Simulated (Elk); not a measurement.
# KCdF3 (Pm-3m): optical spectra by all-electron TDDFT kernels and BSE

Can a cheap TDDFT kernel stand in for the Bethe-Salpeter equation in KCdF3 (Pm-3m)?

Method: PBEsol with a scissors shift, linear response and BSE, all-electron APW+lo, in Elk 11.2.3 (patched build).

### 1. Set-up

The structure is cubic, space group Pm-3m (No. 221). Conventional cell: a = 4.382 Å, b = 4.382 Å, c = 4.382 Å, α = 90.00°, β = 90.00°, γ = 90.00°. K has 12 F at 3.10 Å nearest. Nearest to Cd lie 6 F at 2.19 Å. F has 2 Cd at 2.19 Å and 4 K at 3.10 Å nearest. Farther neighbours and most contacts between anions are not listed.

Coordinates:

```cif
data_structure
_symmetry_space_group_name_H-M 'Pm-3m'
_symmetry_Int_Tables_number 221
_cell_length_a 4.3821
_cell_length_b 4.3821
_cell_length_c 4.3821
_cell_angle_alpha 90.000
_cell_angle_beta 90.000
_cell_angle_gamma 90.000
_cell_volume 84.15
loop_
_atom_site_label
_atom_site_type_symbol
_atom_site_symmetry_multiplicity
_atom_site_Wyckoff_symbol
_atom_site_fract_x
_atom_site_fract_y
_atom_site_fract_z
_atom_site_occupancy
K1 K 1 a 0.00000 0.00000 0.00000 1
Cd1 Cd 1 b 0.50000 0.50000 0.50000 1
F1 F 3 c 0.00000 0.50000 0.50000 1
```

The cell and positions are those that the Materials Project relaxed with its own functionals (PBE, PBE+U or r2SCAN), kept fixed.

### 2. Ground state

elk.in

```
tasks
  0

xctype
  22

rgkmax
  8.5

gmaxvr
  18.0

lmaxapw
  10

lmaxo
  8

nxlo
  2

lorbcnd
  .true.

autolinengy
  .true.

tshift
  .false.

ngridk
  6 6 6

swidth
  0.0005

maxscl
  80

sppath
  './'

avec
  8.2809481015 0.0000000000 0.0000000000
  0.0000000000 8.2809481015 0.0000000000
  0.0000000000 0.0000000000 8.2809481015

atoms
  3
  'K.in'
  1
  0.0000000000 0.0000000000 0.0000000000
  'Cd.in'
  1
  0.5000000000 0.5000000000 0.5000000000
  'F.in'
  3
  0.0000000000 0.5000000000 0.5000000000
  0.5000000000 0.0000000000 0.5000000000
  0.5000000000 0.5000000000 0.0000000000
```

On the command line:

```console
$ OMP_NUM_THREADS=4 elk > log
```

Numbers of over 12 decimals in the logs are rounded to 6 here.

The log of the run:

```text
┌─────────────────────────┐
│ Elk code version 11.2.3 │
└─────────────────────────┘

All units are atomic (Hartree, Bohr, etc.)

┌─────────────────────────────────────────────────┐
│ Ground-state run starting from atomic densities │
└─────────────────────────────────────────────────┘

Lattice vectors :
   8.280948101       0.000000000       0.000000000
   0.000000000       8.280948101       0.000000000
   0.000000000       0.000000000       8.280948101

Reciprocal lattice vectors :
  0.7587519243       0.000000000       0.000000000
   0.000000000      0.7587519243       0.000000000
   0.000000000       0.000000000      0.7587519243

Unit cell volume      :    567.8585753
Brillouin zone volume :   0.4368168841

Muffin-tin inner radius fraction :   0.1000000000E-01

Nuclei treated as point charges

Species : 1 (K)
 parameters loaded from : K.in
 name : potassium
 nuclear charge    :   -19.00000000
 electronic charge :    19.00000000
 atomic mass :    71271.84090
 muffin-tin radius :    2.400000000
 number of radial points in muffin-tin :    993
 inner part over the whole radius :   0.9891652203E-02
 number on inner part of muffin-tin    :    697
 approximate nuclear radius :   0.6514746337E-04
 number of mesh points to nuclear radius :    319
 atomic positions (lattice), magnetic fields (Cartesian) :
  1 :   0.00000000  0.00000000  0.00000000    0.00000000  0.00000000  0.00000000

Species : 2 (Cd)
 parameters loaded from : Cd.in
 name : cadmium
 nuclear charge    :   -48.00000000
 electronic charge :    48.00000000
 atomic mass :    204912.7176
 muffin-tin radius :    2.312007072
 number of radial points in muffin-tin :   1193
 inner part over the whole radius :   0.9910795036E-02
 number on inner part of muffin-tin    :    847
 approximate nuclear radius :   0.8708852602E-04
 number of mesh points to nuclear radius :    429
 atomic positions (lattice), magnetic fields (Cartesian) :
  1 :   0.50000000  0.50000000  0.50000000    0.00000000  0.00000000  0.00000000

Species : 3 (F)
 parameters loaded from : F.in
 name : fluorine
 nuclear charge    :   -9.000000000
 electronic charge :    9.000000000
 atomic mass :    34631.97045
 muffin-tin radius :    1.778466979
 number of radial points in muffin-tin :    593
 inner part over the whole radius :   0.9813687739E-02
 number on inner part of muffin-tin    :    408
 approximate nuclear radius :   0.5278478738E-04
 number of mesh points to nuclear radius :    176
 atomic positions (lattice), magnetic fields (Cartesian) :
  1 :   0.00000000  0.50000000  0.50000000    0.00000000  0.00000000  0.00000000
  2 :   0.50000000  0.00000000  0.50000000    0.00000000  0.00000000  0.00000000
  3 :   0.50000000  0.50000000  0.00000000    0.00000000  0.00000000  0.00000000

Total number of atoms per unit cell :    5
Total muffin-tin volume :    180.3614621
[...]
Coulomb potential           :     -10345.321481297
 nuclear-nuclear             :     -654.69685579053
 electron-nuclear            :     -14456.842333586
 Hartree                     :      2062.5490536664
 Madelung                    :     -7876.3293950616
 xc potential                :     -292.27280927424
 exchange                    :     -210.77524961901
 correlation                 :     -4.885652
 electron entropic           :    -0.11095867461517E-11
 total energy                :     -6494.2846358903

Difference between fixed linearisation and Fermi energies (dlefe) :  -0.1719004070

Density of states at Fermi energy :   0.2001399594E-06
 (states/Hartree/unit cell)

Estimated indirect band gap :   0.1308902579
 from k-point 10 to k-point 1
Estimated direct band gap   :   0.2211936974
 at k-point 2

Charges :
 core                        :    46.00000000
 valence                     :    48.00000000
 interstitial                :    4.135631820
 muffin-tins (core leakage)
  species : 1 (K)
   atom 1                    :    17.50276102     ( -0.1003547130E-06)
  species : 2 (Cd)
   atom 1                    :    45.78504505     (  0.1183205243E-02)
  species : 3 (F)
   atom 1                    :    8.858854036     ( -0.2855632988E-06)
[...]
total in muffin-tins        :    89.86436818
 total calculated charge     :    93.99860867
 total charge                :    94.00000000
 error                       :   0.1391333226E-02

[... loops left out ...]

┌──────────────────┐
│ Loop number : 16 │
└──────────────────┘

Energies :
 Fermi                       :     0.30913982058624E-01
 sum of occupied eigenvalues :     -3856.9939509624
 electron kinetic            :      6767.8591829855
 core electron kinetic       :      6470.7217923152
 Coulomb                     :     -13046.484428473
 Coulomb potential           :     -10342.703041427
 nuclear-nuclear             :     -654.69685579053
 electron-nuclear            :     -14454.268552428
 Hartree                     :      2062.4809797457
 Madelung                    :     -7875.1329077591
 xc potential                :     -282.15009252087
 exchange                    :     -210.25404820795
 correlation                 :     -4.884299
 electron entropic           :    -0.11096458641976E-11
 total energy                :     -6493.7635929669

Difference between fixed linearisation and Fermi energies (dlefe) :  -0.1676143580

Density of states at Fermi energy :   0.2001555416E-06
 (states/Hartree/unit cell)

Estimated indirect band gap :   0.1087610497
 from k-point 20 to k-point 1
Estimated direct band gap   :   0.1747111528
 at k-point 1

Charges :
 core                        :    46.00000000
 valence                     :    48.00000000
 interstitial                :    4.590121500
 muffin-tins (core leakage)
  species : 1 (K)
[...]
species : 2 (Cd)
[...]
species : 3 (F)
[...]
atom 2                    :    8.621558637     ( -0.2855451049E-06)
   atom 3                    :    8.621558637     ( -0.2855451049E-06)
 total in muffin-tins        :    89.40987850
 total calculated charge     :    93.99865230
 total charge                :    94.00000000
 error                       :   0.1347697668E-02

┌──────────────────────────────┐
│ Self-consistent loop stopped │
└──────────────────────────────┘

Warning : core states of species 2 leak from the muffin-tin :   0.1149509280E-02

Wrote STATE.OUT
```

It took 2 min on 4 threads of Arm Neoverse N1, shared host; peak memory 0.49 GiB; 7.5 min of CPU time.

Gap 2.96 eV, least direct gap 4.75 eV on this mesh.

### 3. TB09 potential

The TB09 potential is fitted to give wider gaps than a GGA at the cost of a density functional; the difference of the two least direct gaps sets the scissors shift.

Changes to elk.in since step 2:

```diff
@@ -4,3 +4,3 @@
 xctype
-  22
+  100 208 12
 
@@ -18,9 +18,3 @@
 
-nxlo
-  2
-
 lorbcnd
-  .true.
-
-autolinengy
   .true.
@@ -37,3 +31,12 @@
 maxscl
-  80
+  35
+
+mixtype
+  3
+
+epspot
+  1.e-5
+
+epsengy
+  1.0
```

On the command line:

```console
$ OMP_NUM_THREADS=4 elk > log
```

The log of the run:

```text
┌─────────────────────────┐
│ Elk code version 11.2.3 │
└─────────────────────────┘

All units are atomic (Hartree, Bohr, etc.)

┌─────────────────────────────────────────────────┐
│ Ground-state run starting from atomic densities │
└─────────────────────────────────────────────────┘

Lattice vectors :
   8.280948101       0.000000000       0.000000000
   0.000000000       8.280948101       0.000000000
   0.000000000       0.000000000       8.280948101

Reciprocal lattice vectors :
  0.7587519243       0.000000000       0.000000000
[...]
species : 2 (Cd)
[...]
species : 3 (F)
[...]
atom 2                    :    8.902363336     ( -0.2856888632E-06)
   atom 3                    :    8.902363336     ( -0.2856888632E-06)
 total in muffin-tins        :    90.35803981
 total calculated charge     :    93.99876730
 total charge                :    94.00000000
 error                       :   0.1232695520E-02

Tran-Blaha '09 constant c :    1.526168693

┌──────────────────────────────┐
│ Self-consistent loop stopped │
└──────────────────────────────┘

Warning : core states of species 2 leak from the muffin-tin :   0.9776636090E-03

Wrote STATE.OUT
[key lines of the parts left out:]
total energy                :     -6276.8996370010
```

The job ended after 6.7 min (4 threads; peak memory 0.59 GiB).

Gap 6.79 eV, least direct gap 8.49 eV on this mesh. The potential's own target was not met, but the gap had settled. The shift taken is 3.737 eV.

### 4. Shifted mesh for spectra

Spectra converge faster on a mesh shifted off the symmetry points, so the states are solved again there.

Changes to elk.in since step 3:

```diff
@@ -4,3 +4,3 @@
 xctype
-  100 208 12
+  22
 
@@ -18,3 +18,9 @@
 
+nxlo
+  2
+
 lorbcnd
+  .true.
+
+autolinengy
   .true.
@@ -25,3 +31,3 @@
 ngridk
-  6 6 6
+  4 4 4
 
@@ -31,12 +37,9 @@
 maxscl
-  35
+  80
 
-mixtype
-  3
+vkloff
+  0.05 0.15 0.25
 
-epspot
-  1.e-5
-
-epsengy
-  1.0
+nempty
+  10
```

On the command line:

```console
$ OMP_NUM_THREADS=4 elk > log
```

The log of the run:

```text
┌─────────────────────────┐
│ Elk code version 11.2.3 │
└─────────────────────────┘

All units are atomic (Hartree, Bohr, etc.)

┌─────────────────────────────────────────────────┐
│ Ground-state run starting from atomic densities │
└─────────────────────────────────────────────────┘

Lattice vectors :
   8.280948101       0.000000000       0.000000000
   0.000000000       8.280948101       0.000000000
   0.000000000       0.000000000       8.280948101

Reciprocal lattice vectors :
  0.7587519243       0.000000000       0.000000000
[...]
species : 1 (K)
[...]
species : 2 (Cd)
[...]
species : 3 (F)
[...]
atom 2                    :    8.621563106     ( -0.2855451040E-06)
   atom 3                    :    8.621563106     ( -0.2855451040E-06)
 total in muffin-tins        :    89.40989549
 total calculated charge     :    93.99865678
 total charge                :    94.00000000
 error                       :   0.1343220655E-02

┌──────────────────────────────┐
│ Self-consistent loop stopped │
└──────────────────────────────┘

Warning : core states of species 2 leak from the muffin-tin :   0.1149510791E-02

Wrote STATE.OUT
[key lines of the parts left out:]
total energy                :     -6493.7635959641
```

It took 5.5 min on 4 threads; peak memory 0.65 GiB.

Gap 3.07 eV, least direct gap 4.83 eV on this mesh.

### 5. Independent particles

The simplest spectrum: a sum over transitions, no local fields.

Changes to elk.in since step 4:

```diff
@@ -1,3 +1,4 @@
 tasks
-  0
+  120
+  121
 
@@ -33,8 +34,2 @@
 
-swidth
-  0.0005
-
-maxscl
-  80
-
 vkloff
@@ -44,2 +39,20 @@
   10
+
+swidth
+  0.00551
+
+scissor
+  0.13734
+
+gmaxrf
+  2.5
+
+wplot
+  349 100 0
+  0.0 0.6428
+
+optcomp
+  1 1
+  2 2
+  3 3
```

On the command line:

```console
$ OMP_NUM_THREADS=4 elk > log
```

The log of the run:

```text
┌─────────────────────────────────┐
│ Elk code version 11.2.3 started │
└─────────────────────────────────┘

Info(readinput): the functional depends on the density's gradient
 muffin-tin radial points multiplied by    2.00000
 (not where nrmtscf is given)

┌────────────────────┐
│ Current task : 120 │
└────────────────────┘
Info(checkmt): changed muffin-tin radius of species 2 (Cd) from   2.6000 to   2.3120
Info(checkmt): changed muffin-tin radius of species 3 (F) from   2.0000 to   1.7785

Info(genpmat): 1 of 64 k-points
Info(genpmat): 2 of 64 k-points
[... further progress lines ...]

Info(writepmat):
 momentum matrix elements written to file PMAT.OUT

┌────────────────────┐
│ Current task : 121 │
└────────────────────┘
Info(dielectric): 1 of 64 k-points
Info(dielectric): 4 of 64 k-points
[... further progress lines ...]

Info(dielectric):
 dielectric tensor written to EPSILON_ij.OUT
 optical conductivity written to SIGMA_ij.OUT
 for components
  i = 1, j = 1
  i = 2, j = 2
  i = 3, j = 3

┌──────────────────┐
│ Elk code stopped │
└──────────────────┘
```

Run time: 11 s. Hardware: 4 threads; peak memory 0.32 GiB; 39 s of CPU time.

ε(0) = 2.06, tallest peak 1.65 at 9.77 eV.

### 6. RPA with local fields

Local fields come in through the Hartree kernel.

Changes to elk.in since step 5:

```diff
@@ -1,4 +1,3 @@
 tasks
-  120
-  121
+  320
 
@@ -47,3 +46,3 @@
 gmaxrf
-  2.5
+  1.5
 
@@ -57,2 +56,5 @@
   3 3
+
+fxctype
+  1
```

On the command line:

```console
$ OMP_NUM_THREADS=4 elk > log
```

The log of the run:

```text
┌─────────────────────────────────┐
│ Elk code version 11.2.3 started │
└─────────────────────────────────┘

Info(readinput): the functional depends on the density's gradient
 muffin-tin radial points multiplied by    2.00000
 (not where nrmtscf is given)

┌────────────────────┐
│ Current task : 320 │
└────────────────────┘
Info(checkmt): changed muffin-tin radius of species 2 (Cd) from   2.6000 to   2.3120
Info(checkmt): changed muffin-tin radius of species 3 (F) from   2.0000 to   1.7785
Info(tddftlr): 1 of 64 k-points
Info(tddftlr): 2 of 64 k-points
[... further progress lines ...]

Info(tddftlr):
 Dielectric tensor written to EPSILON_TDDFT_ij.OUT
 Inverse written to EPSINV_TDDFT_ij.OUT
 Macroscopic part written to EPSM_TDDFT_ij.OUT
 for components
  i = 1, j = 1
  i = 2, j = 2
  i = 3, j = 3

 Faraday angle parameters Δδ and Δβ written to FARADAY.OUT
 MOKE Kerr angle written to KERR_TDDFT.OUT
 Magnetic linear dichroism (MLD) spectrum written to MLD.OUT

 Note that the q-vector is zero and therefore the head of the
 tensor is a 3 × 3 matrix and the wings are 3 × ngrf matrices

┌──────────────────┐
│ Elk code stopped │
└──────────────────┘
```

It took 91 s on 4 threads; peak memory 0.35 GiB.

ε(0) = 2.00, tallest peak 1.65 at 9.77 eV.

### 7. Bootstrap kernel

The bootstrap kernel is long-ranged and tied to the screening, and can bind an exciton.

Changes to elk.in since step 6:

```diff
@@ -58,3 +58,3 @@
 fxctype
-  1
+  210
```

On the command line:

```console
$ OMP_NUM_THREADS=4 elk > log
```

The log of the run:

```text
┌─────────────────────────────────┐
│ Elk code version 11.2.3 started │
└─────────────────────────────────┘

Info(readinput): the functional depends on the density's gradient
 muffin-tin radial points multiplied by    2.00000
 (not where nrmtscf is given)

┌────────────────────┐
│ Current task : 320 │
└────────────────────┘
Info(checkmt): changed muffin-tin radius of species 2 (Cd) from   2.6000 to   2.3120
Info(checkmt): changed muffin-tin radius of species 3 (F) from   2.0000 to   1.7785
Info(tddftlr): 1 of 64 k-points
Info(tddftlr): 2 of 64 k-points
[...]
Info(tddftlr): done 20 bootstrap iterations
 head of matrix v⁻¹⸍² f_xc v⁻¹⸍² :   0.3588798940
  multiplied by -4π gives α :   -4.509817754

Info(tddftlr):
 Dielectric tensor written to EPSILON_TDDFT_ij.OUT
 Inverse written to EPSINV_TDDFT_ij.OUT
 Macroscopic part written to EPSM_TDDFT_ij.OUT
 for components
  i = 1, j = 1
  i = 2, j = 2
  i = 3, j = 3

 Faraday angle parameters Δδ and Δβ written to FARADAY.OUT
 MOKE Kerr angle written to KERR_TDDFT.OUT
 Magnetic linear dichroism (MLD) spectrum written to MLD.OUT

 Note that the q-vector is zero and therefore the head of the
 tensor is a 3 × 3 matrix and the wings are 3 × ngrf matrices

┌──────────────────┐
│ Elk code stopped │
└──────────────────┘
```

It took 92 s on 4 threads; peak memory 0.35 GiB.

ε(0) = 2.54, tallest peak 6.66 at 9.12 eV.

### 8. Adiabatic LDA kernel

A local kernel lacks the 1/q² term that binds excitons in a solid.

Changes to elk.in since step 7:

```diff
@@ -58,3 +58,3 @@
 fxctype
-  210
+  3
```

On the command line:

```console
$ OMP_NUM_THREADS=4 elk > log
```

The log of the run:

```text
┌─────────────────────────────────┐
│ Elk code version 11.2.3 started │
└─────────────────────────────────┘

Info(readinput): the functional depends on the density's gradient
 muffin-tin radial points multiplied by    2.00000
 (not where nrmtscf is given)

┌────────────────────┐
│ Current task : 320 │
└────────────────────┘
Info(checkmt): changed muffin-tin radius of species 2 (Cd) from   2.6000 to   2.3120
Info(checkmt): changed muffin-tin radius of species 3 (F) from   2.0000 to   1.7785
Info(tddftlr): 1 of 64 k-points
Info(tddftlr): 2 of 64 k-points
[... further progress lines ...]

Info(tddftlr):
 Dielectric tensor written to EPSILON_TDDFT_ij.OUT
 Inverse written to EPSINV_TDDFT_ij.OUT
 Macroscopic part written to EPSM_TDDFT_ij.OUT
 for components
  i = 1, j = 1
  i = 2, j = 2
  i = 3, j = 3

 Faraday angle parameters Δδ and Δβ written to FARADAY.OUT
 MOKE Kerr angle written to KERR_TDDFT.OUT
 Magnetic linear dichroism (MLD) spectrum written to MLD.OUT

 Note that the q-vector is zero and therefore the head of the
 tensor is a 3 × 3 matrix and the wings are 3 × ngrf matrices

┌──────────────────┐
│ Elk code stopped │
└──────────────────┘
```

The job ended after 99 s (4 threads; peak memory 0.35 GiB).

ε(0) = 2.05, tallest peak 1.65 at 9.77 eV.

### 9. Inverse dielectric matrix

The static inverse dielectric matrix screens the electron-hole attraction in the next steps.

Changes to elk.in since step 8:

```diff
@@ -1,3 +1,3 @@
 tasks
-  320
+  180
 
@@ -46,3 +46,3 @@
 gmaxrf
-  1.5
+  2.5
 
@@ -56,5 +56,2 @@
   3 3
-
-fxctype
-  3
```

On the command line:

```console
$ OMP_NUM_THREADS=4 elk > log
```

The log of the run:

```text
┌─────────────────────────────────┐
│ Elk code version 11.2.3 started │
└─────────────────────────────────┘

Info(readinput): the functional depends on the density's gradient
 muffin-tin radial points multiplied by    2.00000
 (not where nrmtscf is given)

┌────────────────────┐
│ Current task : 180 │
└────────────────────┘
Info(checkmt): changed muffin-tin radius of species 2 (Cd) from   2.6000 to   2.3120
Info(checkmt): changed muffin-tin radius of species 3 (F) from   2.0000 to   1.7785

Info(epsinv): 1 of 10 q-points
Info(epsinv): 2 of 10 q-points
[... further progress lines ...]

Info(writeepsinv):
 inverse RPA dielectric function, ϵ⁻¹(G,G',q,w), written to EPSINV.OUT

┌──────────────────┐
│ Elk code stopped │
└──────────────────┘
```

It took 37 min on 4 threads; peak memory 0.36 GiB; 2.5 h of CPU time.

(Continued in part 2 of 2.)

[Paths, hosts, dates, memory and timing lines, banners, echoed tables and standing remarks are left out of the program output.]

[Logs are printed without paths, hosts, clocks, repeated set-up lines and the standing remarks that a program may print on its own settings, such as how far it seeks lower states.]

[Runs of the session that timed out or met a known fault of the program may be left out.]

[Hosts, paths, dates, database ids (printed as entryN), source tags and the programs' standing remarks are cut or masked in the printed files.]
